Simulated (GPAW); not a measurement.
# Long-wave plasmon energy and dispersion coefficient of zinc-blende ZnSe from four momentum transfers

## What is wanted

Electron energy-loss spectra of ZnSe layers are read against the bulk plasmon peak. A spectrometer that collects scattered electrons over a range of angles also collects a range of momentum transfers q, over which the peak moves. Two numbers describe this motion: the energy at q → 0 and the coefficient of q².

Here they are taken from four computed loss spectra and compared with a free-electron gas of the same density. A fifth spectrum, left out of the fit, tests the extrapolation. All q lie along one reciprocal axis of the primitive cell, a ⟨111⟩ direction.

## The model

A plasmon is a longitudinal field that persists without external charge, so ε(q, ω) = 0. For free electrons in the random-phase approximation, with W(k) = ħ²k²/2m₀, occupations f and normalisation volume Ω,

ε = 1 − (e²/ε₀q²)(2/Ω) Σ [f(k) − f(k+q)] / [ħω + W(k) − W(k+q)]

Replacing k by −k−q in the second term leaves only f(k). Let E = ħω and Δ = W(k+q) − W(k), and let ⟨ ⟩ be the average over the Fermi sphere. Then

ε = 1 − (e²n/ε₀q²) ⟨2Δ/(E² − Δ²)⟩

Here Δ = A + B, with A = ħqv cos θ and B = ħ²q²/2m₀. For E larger than every Δ, the fraction expands as

2Δ/(E² − Δ²) = 2Δ/E² + 2Δ³/E⁴ + 2Δ⁵/E⁶ + …

Odd powers of A average to zero. The angular integrals give ⟨cos²θ⟩ = 1/3 and ⟨cos⁴θ⟩ = 1/5. The radial ones give

⟨v²⟩ = 3v_F² ∫₀¹ x⁴ dx = 3v_F²/5

⟨v⁴⟩ = 3v_F⁴ ∫₀¹ x⁶ dx = 3v_F⁴/7

With D = ħqv_F, ⟨A²⟩ = D²/5 and ⟨A⁴⟩ = 3D⁴/35, so to the order needed

⟨Δ⟩ = B

⟨Δ³⟩ = 3BD²/5 + B³

⟨Δ⁵⟩ = 3BD⁴/7

The common prefactor is the squared plasmon energy:

E_p² = ne²ħ²/(ε₀m₀) = 4πn (e²/4πε₀) · 2(ħ²/2m₀)

ε = 1 − (E_p²/E²)[1 + 3D²/(5E²) + B²/E² + 3D⁴/(7E⁴) + …]

Setting ε = 0 and solving by successive substitution gives

E² = E_p² + (3/5)D² + B² + (3/7 − 9/25)D⁴/E_p² + …

Since D² = 4E_F(ħ²/2m₀)q², the square root is

E = E_p + 2α(ħ²/2m₀)q² + cq⁴ + …

α = (3/5)E_F/E_p

c = (ħ²/2m₀)²(1 − 20α²/21)/(2E_p)

The working formula drops c and is a straight line in X = q². The density fixes E_F through

E_F = (ħ²/2m₀)(3π²n)^(2/3)

This model has no gap, no interband decay and no d electrons. The fit keeps only its form and takes intercept and slope from the crystal calculation.

## Fitting the line

| quantity | symbol | value | unit | origin |
| --- | --- | --- | --- | --- |
| valence s and p electrons in the cell | N_e | 8 | – | from the formula |
| volume of the cell | V | 45.51 | Å³ | from the cell |
| withheld momentum transfer | q^* | 0.873 | 1/Å | setting of the series |

Constants: ħ^2/2m_0 = 3.81 eV Å²; e^2/4πε_0 = 14.4 eV Å.

The spectra come from an LDA ground state and a random-phase response with local fields. Starting structures of one or more of the runs were taken from the Crystallography Open Database.

Fitted rows; E is the centre of the peak above half height, weighted with the square of the loss, after smoothing with a Gaussian of 0.7 eV; u = q² less its mean, w = E less its mean; the sums of the last two columns are S_xx and S_xy (computed: GPAW 26.7.0, DFT, LDA, plane-wave PAW (GPAW data sets), scalar-relativistic, linear-response TDDFT, finite momentum transfer):

| q (1/Å) | width at half height (eV) | q² (1/Å²) | E (eV) | u | w | u² | u·w |
| --- | --- | --- | --- | --- | --- | --- | --- |
| 0.175 | 8.8 | 0.0306 | 16.81 | −0.19795 | −0.923 | 0.03918 | 0.18271 |
| 0.349 | 9.8 | 0.1218 | 17.20 | −0.10675 | −0.533 | 0.01140 | 0.05690 |
| 0.524 | 11.7 | 0.2746 | 17.96 | 0.04605 | 0.227 | 0.00212 | 0.01045 |
| 0.698 | 13.4 | 0.4872 | 18.96 | 0.25865 | 1.227 | 0.06690 | 0.31736 |
| sum |  | 0.9142 | 70.93 |  |  | 0.11960 | 0.56742 |
| mean |  | 0.22855 | 17.733 |  |  |  |  |

Least squares gives the slope and the intercept:

b = S_xy/S_xx = 0.56742 eV Å⁻² / 0.11960 Å⁻⁴ = 4.74 eV Å²

E₀ = Ȳ − bX̄ = 17.733 − 4.74 × 0.22855 = 16.650 eV

Residuals of the line, E less (intercept + slope × q²) (arithmetic):

| q² | E | line | residual |
| --- | --- | --- | --- |
| 0.0306 | 16.81 | 16.795 | 0.015 |
| 0.1218 | 17.20 | 17.227 | −0.027 |
| 0.2746 | 17.96 | 17.952 | 0.008 |
| 0.4872 | 18.96 | 18.959 | 0.001 |

The scatter s is the root of the summed squared residuals divided by n − 2 = 2, where n is now the number of rows:

s = 0.023 eV

The dispersion coefficient follows from the slope:

α = b/[2(ħ²/2m₀)] = 4.74/(2 × 3.81) = 0.622

## The free-electron values

With eight s and p electrons per cell, the density is N_e/V:

E_p = √(4π × 14.4 × 2 × 3.81 × 8/45.51) = 15.57 eV

E_F = 3.81 × (3π² × 8/45.51)^(2/3) = 11.44 eV

α_RPA = 0.6 × 11.44/15.57 = 0.441

The mode meets the electron-hole continuum near D = E_p:

q_c = E_p/[2√(E_F ħ²/2m₀)] = 15.57/[2√(11.44 × 3.81)] = 1.18 Å⁻¹

This estimate omits the recoil B in the continuum edge and the plasmon's own rise 2αB. They nearly cancel, because 2α is close to 1.

## The withheld momentum transfer

X* = 0.873² = 0.7621 Å⁻²

The fitted line gives

E* = 16.650 + 4.74 × 0.7621 = 20.26 eV

The fitted intercept with the free-electron slope gives

E*_RPA = 16.650 + 2 × 0.441 × 3.81 × 0.7621 = 19.21 eV

The formal standard error of the first prediction is

σ_pred = s√[1 + 1/4 + (X* − X̄)²/S_xx]

σ_pred = 0.023 × √[1 + 1/4 + (0.7621 − 0.22855)²/0.11960] = 0.044 eV

| quantity | estimate | reference | unit | estimate less reference |
| --- | --- | --- | --- | --- |
| peak at the withheld q, fitted line | 20.26 | 20.06 (a) | eV | +0.20 |
| the same, free-electron slope | 19.21 | 20.06 (a) | eV | −0.85 |
| free-electron plasmon energy, against the intercept | 15.57 | 16.65 (b) | eV | −1.1 (−6.5 %) |
| free-electron α, against the fitted one | 0.441 | 0.622 (b) | – | −0.181 (−29 %) |

(a) Full calculation of the withheld momentum transfer, by GPAW 26.7.0, DFT, LDA, plane-wave PAW (GPAW data sets), scalar-relativistic, linear-response TDDFT, finite momentum transfer.

(b) The fit above.

## Reading the differences

**The extrapolation.** The line lies 0.20 eV above the full calculation. That is several times σ_pred, but the scatter here is misfit and rounding, so the ratio carries no confidence level. The centre of so broad a peak is uncertain by about 0.1 eV. Independent errors of that size would give about 0.2 eV at X*, but the small residuals speak against them. The miss therefore suggests that the rise flattens beyond the last fitted row, though one point cannot prove it. The neglected q⁴ term of the electron gas is not the cause: c is positive and would put the peak roughly 0.1 eV above a line fitted to the lower rows, whereas the computed peak falls below the line.

**The intercept.** The free-electron value is 1.1 eV too low. If the electrons are bound with a mean excitation energy Ē_g, then

ε = 1 + E_p²/(Ē_g² − E²)

and the zero moves to E² = E_p² + Ē_g². A mean gap of about 6 eV would account for the whole difference. This is a reasonable size for an average over the bands, which lies well above the band-edge gap.

The filled d shell, which the crystal calculation treats as valence, can act either way. Transitions above the plasmon energy screen and lower it; those below add to the effective density and raise it. About one extra electron per cell would also close the difference, so the intercept alone cannot separate the two causes.

**The slope.** Density cannot explain the larger α, since α varies only as n^(1/6). A fixed gap would slightly lower it, by raising the energy in the denominator. The q⁴ term of the electron gas, partly absorbed by a straight fit, supplies only a small part of the excess. What remains points to the band structure. The excess slope amounts to about 0.6 eV over the fitted range, while the peak widens by 4.6 eV. Uneven widening from interband transitions could move the centre that far; this is a conjecture. The 0.15 eV broadening in the response is much too small to produce such widths. Although all the fitted q lie below q_c, the crystal peak is thus already strongly damped.

## The number to use

For this direction, use **E₀ = 16.65 eV**, with about 0.1 eV of doubt from locating the peak, and **α = 0.62**, with a doubt of about 0.04. At q = 0.873 Å⁻¹, use the directly computed 20.06 eV in preference to the line.

These doubts refer to the computed spectra. Against a real crystal, an exchange-correlation kernel would lower the dispersion. The LDA gap is too small: opening the mean gap by 1 eV would, taken alone, raise E₀ by roughly 0.4 eV, while the missing electron-hole attraction works the other way.

A better value needs a denser k mesh, more momentum transfers between 0.7 and 1.2 Å⁻¹, and a second crystal direction. Following the zero of Re ε beside the peak centre would show how much of the slope is a change of peak shape. Repeating the response with the d shell frozen would settle its share of the intercept. Momentum-resolved energy loss on a thin crystal would test the result as a whole.

## Rule of thumb

Estimate the long-wave plasmon from the s and p electron density, but take the dispersion from spectra at several q. In ZnSe the first step is good to better than a tenth, while the free-electron α is low by nearly a third. One compound and one direction support this rule; it should not be carried past q_c or to crystals whose d electrons respond strongly near the plasmon energy.

Measured cost of this study's runs, whether or not they are used above (GPAW, LDA, ZnSe, 2 atoms, cutoff 500 eV), all on 1 thread of Arm Neoverse V1, shared host:

| run | k-mesh | local-field cutoff | wall time |
| --- | --- | --- | --- |
| SCF | 7×7×7 | – | 7.3 s |
| states at fixed density | 11×11×11 | – | 99 s |
| loss spectrum | 11×11×11 | 50 eV | 1.8 min |

Each time is that of one step. Some steps read the files of earlier runs, which need not all be listed here.
